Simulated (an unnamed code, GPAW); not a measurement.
## Energy-loss spectra of CdCl2 (model structure) at finite momentum

What would EELS show for CdCl2 (model structure) at finite q? The structure is a model built here, which may or may not match a known phase. The cell is first relaxed with the unnamed code.

Method: DFT, PBE, plane-wave PAW (GPAW data sets), scalar-relativistic, RPA, finite momentum transfer, in GPAW 26.7.0.

### Step 1. Set-up

The cell holds 3 atoms: 1 Cd and 2 Cl. Its edges and angles: a = 3.617 Å, b = 3.617 Å, c = 29.498 Å, α = 90.0°, β = 90.0°, γ = 60.0°. All Br replaced by Cl in a single layer of CdBr2. Vacuum lies along c. The height across the vacuum is the one that the program set for its solve, not the one typed.

### Step 2. Relaxation

Spectra hang on bond lengths, so the cell is first brought to its minimum.

This step: DFT, PBE, plane-wave PAW, default files, scalar-relativistic, relaxation (unnamed code).

Contents of input.yaml:

```yaml
crystal:
  lattice:
    - [3.6167187466, -2.9e-09, 0.0]
    - [1.8083593758, 3.1321703115, 0.0]
    - [0.0, 0.0, 19.11166667]
  atoms:
    - { symbol: Cd, position: [0.6666666667, 0.6666666667, 0.5] }
    - { symbol: Cl, position: [0.0, 0.0, 0.57453876] }
    - { symbol: Cl, position: [0.3333333333, 0.3333333333, 0.42546124] }
  periodic: [true, true, false]
kpoints:
  mp_grid: { grid: [7, 7, 1] }
scf:
  occupations: { method: fermi_dirac, width: 0.05 }
hamiltonian:
  xc: pbe
output:
  forces: true
  stress: true
relax:
  f_tol: 0.02
  max_steps: 50
  cell: {}
```

Launch:

```console
$ dft run input.yaml --threads 1 --pin off --max-ram 4096MiB --backend cpu --events-out ev --progress --plain --runs-dir out
```

Numbers of over 12 decimals in the logs are rounded to 6 here.

The program printed:

```text
[...]
F+E_penalty+E_count = -10416.76315820 eV   max|allowed force component| = 6.826e-4 eV/Å   (the final SCF, on the basis selected at the relaxed cell)
  cell:  # Å, volume = 389.4102 Å³
    - [3.904274, -3.1234200953590548e-9, 0]
    - [1.952137, 3.381201, 0]
    - [0, 0, 29.498240]
  atoms:
    - { symbol: Cd, position: [0.666667, 0.666667, 0.323946] }
    - { symbol: Cl, position: [0.0, 2.498858715107293e-19, 0.372653] }
    - { symbol: Cl, position: [0.333333, 0.333333, 0.275239] }
[key lines of the parts left out:]
SCF converged after 6 iterations
Free energy (F): -10416.763158 eV
Fermi energy:    -6.025304 eV
P = ½ c Tr σ = 0.0078 N/m
```

Elapsed: 29 s, on 1 thread of Arm Neoverse V1, shared host; peak memory 0.49 GiB.

With the open boundary the program solves in a cell lengthened to 29.5 Å along the normal; volumes below are of that cell.

Step by step:

| step | energy less that of the first step (eV) | largest force component (eV/Å) | volume (Å³) |
| --- | --- | --- | --- |
| 1 | 0.0000 | 1.2363 | 334.16 |
| 2 | -0.3268 | 0.1726 | 359.16 |
| 3 | -0.3768 | 0.0514 | 377.89 |
| 4 | -0.3841 | 0.0001 | 388.40 |
| 5* | -0.3859 | 0.0003 | 388.40 |
| 6 | -0.3859 | 0.0007 | 389.41 |
| 7* | -0.3860 | 0.0007 | 389.41 |

Relaxation steps marked * repeat the geometry before them on a plane-wave basis chosen anew for their cell, so energy and pressure can jump there.

The run keeps the 12 symmetry operations that it works with, so distortions that break them were not tested.

| cell as run | before | after | change |
| --- | --- | --- | --- |
| a (Å) | 3.617 | 3.904 | +8.0 % |
| b (Å) | 3.617 | 3.904 | +8.0 % |

The atoms that moved most (Å, along periodic axes as changes of fractional coordinates times the final cell, across vacuum about the mean position):

| atom | dx | dy | dz | length |
| --- | --- | --- | --- | --- |
| Cl2 | 0.000 | 0.000 | 0.012 | 0.012 |
| Cl3 | 0.000 | 0.000 | -0.012 | 0.012 |

Final coordinates:

```xyz
3
Lattice="3.9043 0.0000 0.0000 1.9521 3.3812 0.0000 0.0000 0.0000 29.4982" Properties=species:S:1:pos:R:3
Cd    3.9043    2.2541    9.5558
Cl    0.0000    0.0000   10.9926
Cl    1.9521    1.1271    8.1191
```

The relaxation ends with a largest force component of 6.8e-4 eV/Å.

### Step 3. Ground state

The self-consistent density comes first; it also tells whether there is a gap, which decides the occupations and the need for a Drude term.

This step: DFT, PBE, plane-wave PAW (GPAW data sets), scalar-relativistic, ground state (GPAW 26.7.0).

The cell differs from the one that the last finished run ended in (c 29.498 → 19.112 Å).

Contents of gs.py:

```python
from ase import Atoms
from ase.dft.bandgap import bandgap
from gpaw import GPAW, PW, FermiDirac

atoms = Atoms(['Cd', 'Cl', 'Cl'],
              cell=[[3.904274087895, -0.000000003138, 0.000000000000],
                    [1.952137046665, 3.381200541886, 0.000000000000],
                    [0.000000000000, 0.000000000000, 19.111666670000]],
              scaled_positions=[[0.666666666667, 0.666666666667, 0.500000000000],
                                [1.000000000000, 0.000000000000, 0.575177668900],
                                [0.333333333333, 0.333333333333, 0.424822331100]],
              pbc=[True, True, False])
atoms.calc = GPAW(mode=PW(400), xc='PBE', kpts={'size': (7, 7, 1), 'gamma': True},
                  occupations=FermiDirac(0.05), maxiter=150, txt='gs.txt')
print('energy (eV)', atoms.get_potential_energy())
print('Fermi level (eV)', atoms.calc.get_fermi_level())
print('valence electrons', atoms.calc.get_number_of_electrons())
print('gap (eV)', bandgap(atoms.calc, output=None)[0])
print('direct gap (eV)', bandgap(atoms.calc, direct=True, output=None)[0])
atoms.calc.write('gs.gpw')
```

Launch:

```console
$ OMP_NUM_THREADS=1 python gs.py
```

The program printed:

```text
__  _  _
 | _ |_)|_||  |
 |__||  | ||/\| - 26.7.0

Versions:
  Python: 3.12.14
  ASE:    3.29.0
  Numpy:  2.5.5
  Scipy:  1.18.1
  Libxc:  7.0.0

Input parameters:
  mode=PW(ecut=400.0),
  kpts=MonkhorstPack(size=(7, 7, 1), gamma=True),
  maxiter=150,
  occupations=Occupations(name='fermi-dirac', width=0.05, fixmagmom=False),
  xc=XC(name='PBE')

Diagonalizing LCAO Hamiltonian
Converting LCAO to pw mode

[...]
|          6 |       -11.189 |     2.000 |
[...]
|         15 |         2.495 |     0.000 |
|         16 |         2.947 |     0.000 |

Gap: 3.885 eV
Transition (v -> c):
  (s=0, k=0, n=12, [0.00, 0.00, 0.00]) -> (s=0, k=0, n=13, [0.00, 0.00, 0.00])
No difference between direct/indirect transitions
vacuum-level: 2.740  # V

--- standard output ---
energy (eV) -7.689486
Fermi level (eV) -3.044522
valence electrons 26.0
gap (eV) 3.885024
direct gap (eV) 3.885024
[key lines of the parts left out:]
Converged in 9 steps
Free energy:      -7.689486
dipole moment: (-20.836242, -12.029810, -0.000017)  # |e|*Ang
```

Numbers from this step:

* energy: -7.689 eV
* Fermi energy: -3.045 eV
* gap on the k-mesh: 3.885 eV
* direct gap on the mesh: 3.885 eV
* electrons: 26

There is a gap, 3.89 eV on this mesh (points off the mesh can give less).

### Step 4. Bands for the response

The response needs many more empty bands than the density does.

This step: DFT, PBE, plane-wave PAW (GPAW data sets), scalar-relativistic, bands at fixed density (GPAW 26.7.0).

Contents of nscf.py:

```python
from ase.dft.bandgap import bandgap
from gpaw import GPAW, FermiDirac

calc = GPAW('gs.gpw').fixed_density(kpts={'size': (24, 24, 1), 'gamma': True}, nbands=59, convergence={'bands': 53},
                                    occupations=FermiDirac(0.001), txt='nscf.txt')
print('gap (eV)', bandgap(calc, output=None)[0])
print('direct gap (eV)', bandgap(calc, direct=True, output=None)[0])
print('top band over the Fermi level (eV)', min(calc.get_eigenvalues(kpt=k)[52] for k in range(len(calc.get_ibz_k_points()))) - calc.get_fermi_level())
calc.write('full.gpw', mode='all')
```

Launch:

```console
$ OMP_NUM_THREADS=1 python nscf.py
```

The program printed:

```text
Diagonalizing LCAO Hamiltonian
Converting LCAO to pw mode
convergence criteria:
- Maximum integral of absolute [eigenst]ate change: 4e-08 eV^2 / valence electron
maximum number of iterations: 150

SCF iterations
|iter     |      energy | eigst |  dens |
|iter:   1||             | +3.48 |       |
|iter:   2||             | +2.13 |       |
|iter:   3||             | +1.21 |       |
[...]
|iter:  13||             | -6.56 |       |
|iter:  14||             | -7.08 |       |
|iter:  15||             | -7.52c|       |
SCF steps: 15
  __  _  _
 | _ |_)|_||  |
 |__||  | ||/\| - 26.7.0

Versions:
  Python: 3.12.14
  ASE:    3.29.0
  Numpy:  2.5.5
  Scipy:  1.18.1
  Libxc:  7.0.0

Input parameters:
  mode=PW(ecut=400.0),
  convergence={'bands': 53},
  gpts=array([20, 20, 90]),
  kpts=MonkhorstPack(size=(24, 24, 1), gamma=True),
  maxiter=150,
  nbands=59,
  occupations=Occupations(name='fermi-dirac', width=0.001, fixmagmom=False),
  parallel={},
  xc=XC(name='PBE')

--- standard output ---
gap (eV) 3.885024
direct gap (eV) 3.885024
top band over the Fermi level (eV) 18.356952
```

### Step 5. Loss at finite momentum

At finite momentum transfer the loss function −Im 1/ε shows plasmons and single-particle transitions.

This step: DFT, PBE, plane-wave PAW (GPAW data sets), scalar-relativistic, RPA, finite momentum transfer (GPAW 26.7.0).

Contents of eels.py:

```python
import numpy as np
from gpaw.response.df import DielectricFunction

df = DielectricFunction('full.gpw', frequencies={'type': 'nonlinear', 'domega0': 0.03, 'omega2': 8},
                        ecut=80,
                        eta=0.1,
                        nbands=53,
                        truncation='2D',
                        txt='df.txt')
for i, q_c in enumerate([[0.0833333333, 0.0000000000, 0.0000000000], [0.2500000000, 0.0000000000, 0.0000000000], [0.5000000000, 0.0000000000, 0.0000000000]]):
    df.get_eels_spectrum(xc='RPA', q_c=np.array(q_c), filename=f'eels_{i}.csv')
```

Launch:

```console
$ OMP_NUM_THREADS=1 python eels.py
```

The program printed:

```text
Using integrator: PointIntegrator
NonLinearFrequencyDescriptor(from 0.000 to 35.512 eV, 418 points)
Nonperiodic BCs:  [False False  True]
Using integrator: PointIntegrator
NonLinearFrequencyDescriptor(from 0.000 to 35.512 eV, 418 points)
Nonperiodic BCs:  [False False  True]

Calculating chi0 body with:
    Ground state adapter containing:
    Number of spins: 1
    Number of kpoints: 576
    Number of irreducible kpoints: 61
    Number of completely occupied states: 13
    Number of partially occupied states: 13

    Linear response parametrization:
    q_c: [0.0833333333, 0.0, 0.0]
    Number of frequency points: 418
    Planewave cutoff: 80.0
    Number of bands: 53
    Number of planewaves: 391
    Broadening (eta): 0.1

Integrating chi0 body.

Symmetries of q_c:
    Direct symmetries (Uq -> q): 2
    Indirect symmetries (TUq -> q): 0
In total 2 allowed symmetries.

300 groups of equivalent kpoints. 47.916667% reduction.

Integral kind: spectral function
```

This step gave:

- centre of weight of the strongest loss peak in the window: 7.888 eV

The loss function −Im 1/ε(q,E) has structure finer than the step of the table below, so its rows give means over 0.5 eV, whole bins alone (the curve runs from 0 to 18.3 eV). Peaks (eV: height): q = 0.15 Å⁻¹ 7.67: 0.776, 11.71: 0.615, 13.34: 0.583, 16.13: 0.535; q = 0.46 Å⁻¹ 8.21: 0.213, 13.51: 0.334, 16.54: 0.346; q = 0.93 Å⁻¹ 5.97: 0.0850, 7.44: 0.0839, 12.75: 0.206.

The momentum lies along (0.87, -0.50, 0.00); shown as far as the bands summed reach, 18 eV; for a sheet the height is as the program scales it. Table of loss function −Im 1/ε(q,E) by energy loss; means over each step:

| energy loss (eV) | q = 0.15 Å⁻¹ | q = 0.46 Å⁻¹ | q = 0.93 Å⁻¹ |
| --- | --- | --- | --- |
| 0.5 | 4.1e-4 | 1.9e-4 | 1.0e-4 |
| 1.0 | 8.4e-4 | 3.8e-4 | 2.1e-4 |
| 1.5 | 0.00133 | 6.0e-4 | 3.2e-4 |
| 2.0 | 0.00191 | 8.5e-4 | 4.5e-4 |
| 2.5 | 0.00266 | 0.00116 | 6.1e-4 |
| 3.0 | 0.00376 | 0.00158 | 8.3e-4 |
| 3.5 | 0.00584 | 0.00226 | 0.00118 |
| 4.0 | 0.0152 | 0.00420 | 0.00276 |
| 4.5 | 0.0591 | 0.0155 | 0.00509 |
| 5.0 | 0.119 | 0.0329 | 0.0108 |
| 5.5 | 0.115 | 0.0808 | 0.0303 |
| 6.0 | 0.140 | 0.0670 | 0.0714 |
| 6.5 | 0.240 | 0.0722 | 0.0416 |
| 7.0 | 0.213 | 0.102 | 0.0319 |
| 7.5 | 0.532 | 0.130 | 0.0710 |
| 8.0 | 0.631 | 0.181 | 0.0548 |
| 8.5 | 0.437 | 0.194 | 0.0671 |
| 9.0 | 0.356 | 0.192 | 0.0672 |
| 9.5 | 0.351 | 0.160 | 0.0811 |
| 10.0 | 0.483 | 0.209 | 0.104 |
| 10.5 | 0.509 | 0.265 | 0.125 |
| 11.0 | 0.484 | 0.249 | 0.147 |
| 11.5 | 0.566 | 0.246 | 0.157 |
| 12.0 | 0.583 | 0.277 | 0.148 |
| 12.5 | 0.453 | 0.297 | 0.174 |
| 13.0 | 0.500 | 0.294 | 0.197 |
| 13.5 | 0.554 | 0.325 | 0.183 |
| 14.0 | 0.466 | 0.287 | 0.160 |
| 14.5 | 0.429 | 0.302 | 0.154 |
| 15.0 | 0.405 | 0.311 | 0.151 |
| 15.5 | 0.386 | 0.292 | 0.156 |
| 16.0 | 0.498 | 0.297 | 0.165 |
| 16.5 | 0.449 | 0.337 | 0.176 |
| 17.0 | 0.366 | 0.321 | 0.167 |
| 17.5 | 0.299 | 0.313 | 0.163 |
| 18.0 | 0.261 | 0.303 | 0.179 |

### Step 6. What came out

* centre of weight of the strongest loss peak in the window (loss at finite momentum, q = 0.15 per Å): 7.89 eV

At q = 0.15 Å⁻¹ the loss function has distinct maxima near 7.7 eV, 10.1 eV, 11.7 eV and 13.3 eV. Heights and fine structure depend on the k-mesh and the broadening typed. The window ends at 18 eV, and stronger loss can lie above it. Excitons are missing, and the PBE gap sets the onset of loss too low as a rule.

[Machine, clock and banner lines and Python warnings are left out of the logs.]

[Logs are printed without paths, hosts, clocks, repeated set-up lines and the standing remarks that a program may print on its own settings, such as how far it seeks lower states.]

[Hosts, paths, dates, database ids (printed as entryN), source tags and the programs' standing remarks are cut or masked in the printed files.]
